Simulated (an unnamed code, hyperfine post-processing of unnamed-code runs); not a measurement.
# 7Li NMR of paramagnetic LiFeP2O7, part 2 of 2

Wanted: contact shifts and dipolar anisotropies of 7Li, 31P and 17O in paramagnetic LiFeP2O7 at 340 K.

DFT, PBEsol+U, plane-wave PAW, default files, collinear spin, scalar-relativistic.

So far. Step 2 (The ferromagnetic state): Spin density in the bc plane at fractional x = 0.203, with atoms of Fe and P and O and Li within 0.2 Å of it.

## 3. Reversing single moments

Above the ordering point the moments are not free: their couplings set the Weiss constant, which scales every shift. Reversing one ion measures these couplings, and shows at once how much of each shift that ion sends.

File input.yaml:

```yaml
crystal:
  lattice:
    - [4.8229, 0.0, 0.0]
    - [0.0, 8.0813, 0.0]
    - [-2.3043436631, 0.0, 6.5482803767]
  atoms:
    - { symbol: Fe, position: [0.7797581115, 0.7531470695, 0.7654541924], spin: -4.0 }
    - { symbol: Fe, position: [0.2202418885, 0.2531470695, 0.2345458076], spin: 4.0 }
    - { symbol: P, position: [0.4018219957, 0.5726337318, 0.0229100421] }
    - { symbol: P, position: [0.5981780043, 0.0726337318, 0.9770899579] }
    - { symbol: P, position: [0.203471595, 0.9680807858, 0.5812609522] }
    - { symbol: P, position: [0.796528405, 0.4680807858, 0.4187390478] }
    - { symbol: O, position: [0.3872768693, 0.8136943005, 0.5832252184] }
    - { symbol: O, position: [0.6127231307, 0.3136943005, 0.4167747816] }
    - { symbol: O, position: [0.6015658717, 0.6019173074, 0.2578799301] }
    - { symbol: O, position: [0.3984341283, 0.1019173074, 0.7421200699] }
    - { symbol: O, position: [0.7544648624, 0.9060461548, 0.9901498109] }
    - { symbol: O, position: [0.2455351376, 0.4060461548, 0.0098501891] }
    - { symbol: O, position: [0.9309299312, 0.9307114218, 0.6360221032] }
    - { symbol: O, position: [0.0690700688, 0.4307114218, 0.3639778968] }
    - { symbol: O, position: [0.8716028661, 0.5561411563, 0.6243763882] }
    - { symbol: O, position: [0.1283971339, 0.0561411563, 0.3756236118] }
    - { symbol: O, position: [0.1896136884, 0.7185367046, 0.9810515839] }
    - { symbol: O, position: [0.8103863116, 0.2185367046, 0.0189484161] }
    - { symbol: O, position: [0.6047902811, 0.5707797993, 0.8953484206] }
    - { symbol: O, position: [0.3952097189, 0.0707797993, 0.1046515794] }
    - { symbol: Li, position: [0.1772840686, 0.8901415681, 0.1700400078] }
    - { symbol: Li, position: [0.8227159314, 0.3901415681, 0.8299599922] }
magnetization:
  spin_polarized: true
kpoints:
  mp_grid: { grid: [5, 3, 4] }
scf:
  lower_state_search: "off"
  occupations: { method: fermi_dirac, width: 0.02 }
hamiltonian:
  xc: pbesol
  hubbard: [{ species: Fe, l: d, u_eff: 4 }]
output:
  efg:
    contact_densities: true
    quadrupole_moments_barn: { O: -0.02558, Li: -0.0401 }
  forces: false
```

Launch:

```bash
> dft run input.yaml --threads 4 --pin off --max-ram 16384MiB --backend cpu --events-out ev --progress --plain --runs-dir out
```

Output:

```text
[a pick of lines, long numbers rounded; other set-up, energy and force rows are left out]
[...]
atom   1  Fe V_zz =    +1.945098   η = 0.3790   by run symmetry: allowed
[...]
atom   2  Fe V_zz =    +1.945064   η = 0.3790   by run symmetry: allowed
[...]
atom   3  P  V_zz =    +5.038274   η = 0.1893   by run symmetry: allowed
[...]
atom   4  P  V_zz =    +5.038288   η = 0.1893   by run symmetry: allowed
[...]
atom   5  P  V_zz =    +4.922686   η = 0.2376   by run symmetry: allowed
[...]
atom   6  P  V_zz =    +4.922681   η = 0.2376   by run symmetry: allowed
[...]
atom   7  O  V_zz =    +8.972857   η = 0.5957   by run symmetry: allowed   C_q = -5.5499 MHz
[...]
atom   8  O  V_zz =    +8.972918   η = 0.5957   by run symmetry: allowed   C_q = -5.5499 MHz
[...]
atom   9  O  V_zz =   +12.436827   η = 0.5732   by run symmetry: allowed   C_q = -7.6924 MHz
[...]
atom  12  O  V_zz =    +9.050366   η = 0.4306   by run symmetry: allowed   C_q = -5.5978 MHz
[...]
atom  13  O  V_zz =    +9.351579   η = 0.1174   by run symmetry: allowed   C_q = -5.7842 MHz
[...]
atom  14  O  V_zz =    +9.351636   η = 0.1174   by run symmetry: allowed   C_q = -5.7842 MHz
[...]
atom  15  O  V_zz =    +9.688180   η = 0.3486   by run symmetry: allowed   C_q = -5.9923 MHz
[...]
atom  16  O  V_zz =    +9.688198   η = 0.3486   by run symmetry: allowed   C_q = -5.9924 MHz
[...]
atom  17  O  V_zz =    +9.127457   η = 0.4010   by run symmetry: allowed   C_q = -5.6455 MHz
[...]
atom  18  O  V_zz =    +9.127474   η = 0.4010   by run symmetry: allowed   C_q = -5.6455 MHz
[...]
atom  19  O  V_zz =    +9.278112   η = 0.2853   by run symmetry: allowed   C_q = -5.7387 MHz
[...]
atom  20  O  V_zz =    +9.278134   η = 0.2853   by run symmetry: allowed   C_q = -5.7387 MHz
[...]
atom  21  Li V_zz =    +0.168463   η = 0.7000   by run symmetry: allowed   C_q = -0.1633 MHz
[...]
atom  22  Li V_zz =    +0.168463   η = 0.7000   by run symmetry: allowed   C_q = -0.1633 MHz
[...]
Occupation matrices written to <dir>
```

Run time: 42 s. Hardware: 4 threads of Intel Xeon Platinum 8488C (Sapphire Rapids), shared host; peak memory 1.8 GiB.

The parallel state has -20123.0050 eV at zero smearing. Each flip reverses one ion with all its periodic images. It gives an energy and, by half the change of the contact field, the share of that set of ions in each shift at 340 K (ppm; atoms of one site can get unlike shares):

```csv
atom reversed,energy (eV),change (meV),Li,P(1),P(2),O(1),O(2),O(3),O(4)
Fe1,-20123.0406,-35.5,120 / 178,3160 / 7210,6900 / 11300,713 / 26000,559 / 2610,1270 / 24800,899 / 29100
```

In mean-field theory Θ = ΔE (S + 1) / (6 S k_B): Θ = -96 K. Couplings between an ion and its own images are missing, and in this cell images lie no farther than 1.2 times the shortest distance between magnetic ions, so couplings that may matter are lost and this Θ is not relied on. Θ = 0 is used for the shifts.

## 4. The ladder of functionals

Spin transfer to the ligands hangs on how far the functional delocalises the open shell, so other levels show how much the fields depend on it.

Contact fields (T) with all moments parallel; times on 4 threads of Intel Xeon Platinum 8488C (Sapphire Rapids), shared host. Each level takes the cutoff that its files ask for.

```csv
level,moment (μB),time,Li,P(1),P(2),O(1),O(2),O(3)
PBEsol +U Fe 4 eV,10.00,43 s,0.0646,2.25,3.95,5.79,0.688,5.65
r2SCAN,10.00,56 s,0.0509,2.26,4.10,7.46,0.690,6.97
PBEsol +U Fe 3 eV,10.00,29 s,0.0701,2.33,4.09,6.02,0.716,5.87
```

## 5. Shifts at temperature

The shift is δ = B · g μB (S + 1) / (3 k_B (T − Θ)) with g = 2; at 340 K and Θ = 0 K one tesla gives 4610 ppm. The anisotropy is a sum over point dipoles on the Fe ions, scaled alike; on atoms bound to Fe, spin in their own p shell adds an anisotropy that this leaves out.

```csv
site,nucleus,δ_iso (ppm),with the calculated Θ,reduced anisotropy (ppm),asymmetry
Li,7Li,298,232,1600,0.72
P(1),31P,10400,8090,-1480,0.74
P(2),31P,18200,14200,-1480,0.58
O(1),17O,26700,20800,5420,0.14
O(2),17O,3170,2470,-605,0.33
O(3),17O,26100,20300,5180,0.15
O(4),17O,30000,23400,5530,0.10
O(5),17O,30000,23400,5290,0.09
O(6),17O,24000,18700,4380,0.11
O(7),17O,24200,18800,4800,0.21
```

The reduced anisotropy is δ_zz − δ_iso, with zz the principal value farthest from δ_iso. The Weiss constant adds its own doubt: exchange couplings from semilocal functionals with a U can miss even their sign, and a Θ lower by 100 K would lower every shift by 23 %.

7Li MAS at 7.05 T (116.7 MHz), 20 kHz, 340 K; contact and dipolar shift alone, no orbital or quadrupolar part; lines under 1.5 % of the strongest are left out. Lines of the NMR spectrum (strongest = 100):

```csv
position (ppm),label,intensity
-1416.5,Li -10,1.8
-1245.0,Li -9,5.6
-1073.6,Li -8,16
-902.2,Li -7,35
-730.8,Li -6,58
-559.3,Li -5,71
-387.9,Li -4,54
-216.5,Li -3,69
-45.0,Li -2,90
126.4,Li -1,100
297.8,Li centre,85
469.3,Li +1,58
640.7,Li +2,57
812.1,Li +3,52
983.5,Li +4,43
1155.0,Li +5,41
1326.4,Li +6,55
1497.8,Li +7,47
1669.3,Li +8,31
1840.7,Li +9,16
2012.1,Li +10,6.4
2183.6,Li +11,2.2
```

31P MAS at 7.05 T (121.6 MHz), 20 kHz, 340 K; contact and dipolar shift alone, no orbital or quadrupolar part; the isotropic lines and the strongest sidebands, 30 of 42 lines. Lines of the NMR spectrum (strongest = 100):

```csv
position (ppm),label,intensity
9060.5,P(1) -8,26
9224.9,P(1) -7,44
9389.4,P(1) -6,55
9553.8,P(1) -5,45
9718.2,P(1) -4,43
9882.7,P(1) -3,49
10047.1,P(1) -2,58
10211.6,P(1) -1,60
10376.0,P(1) centre,87
10540.5,P(1) +1,100
10704.9,P(1) +2,89
10869.3,P(1) +3,64
11033.8,P(1) +4,56
11198.2,P(1) +5,71
11362.7,P(1) +6,54
11527.1,P(1) +7,31
17050.4,P(2) -7,43
17214.9,P(2) -6,54
17379.3,P(2) -5,48
17543.8,P(2) -4,35
17708.2,P(2) -3,56
17872.6,P(2) -2,56
18037.1,P(2) -1,48
18201.5,P(2) centre,80
18366.0,P(2) +1,98
18530.4,P(2) +2,98
18694.9,P(2) +3,88
18859.3,P(2) +4,77
19023.7,P(2) +5,74
19188.2,P(2) +6,45
```

## 6. Results

| Property | Result |
| --- | --- |
| spin of Fe | 2.50 |
| Weiss constant, mean field (rough, not used) | -96 K |
| 7Li contact shift at 340 K, Θ = 0 K | 298 ppm |
| 31P contact shift at 340 K, Θ = 0 K | 10400, 18200 ppm |
| 17O contact shift at 340 K, Θ = 0 K | 26700, 3170, 26100, 30000, 30000, 24000, 24200 ppm |

What this shows: At 340 K the Fe moments shift 7Li on Li by 298 ppm, 31P on P(1) by 10400 ppm, 31P on P(2) by 18200 ppm, 17O on O(1) by 26700 ppm, 17O on O(2) by 3170 ppm and 17O on O(3) by 26100 ppm, scaled with a pure Curie law. No measured Weiss constant is at hand, and the one from single flips is too rough to scale with, so the shifts are given for a pure Curie law; each 30 K of Θ would move them by about 9 %. The calculated Θ of -96 K would multiply them by 0.78. Over the levels shown that keep the moment, the field at Li runs from 0.0509 T (r2SCAN) to 0.0701 T (PBEsol +U Fe 3 eV). 1 further run of this session (trial settings, or flips that did not finish) is not shown. All this holds only well above the ordering temperature and the strongest exchange, neither of which is computed. The orbital (chemical) shift and the pseudocontact shift from g anisotropy are not included. For anions bound to the magnetic ion the point-dipole anisotropy lacks the spin in their own p orbitals, and their lines are broad and relax fast. The dipole sum is for a spherical crystallite; bulk susceptibility, which broadens real lines, and quadrupolar couplings are left out.

[Logs are printed without paths, hosts, clocks, repeated set-up lines and the standing remarks that a program may print on its own settings, such as how far it seeks lower states.]

[Hosts, paths, dates, database ids (printed as entryN), source tags and the programs' standing remarks are cut or masked in the printed files.]
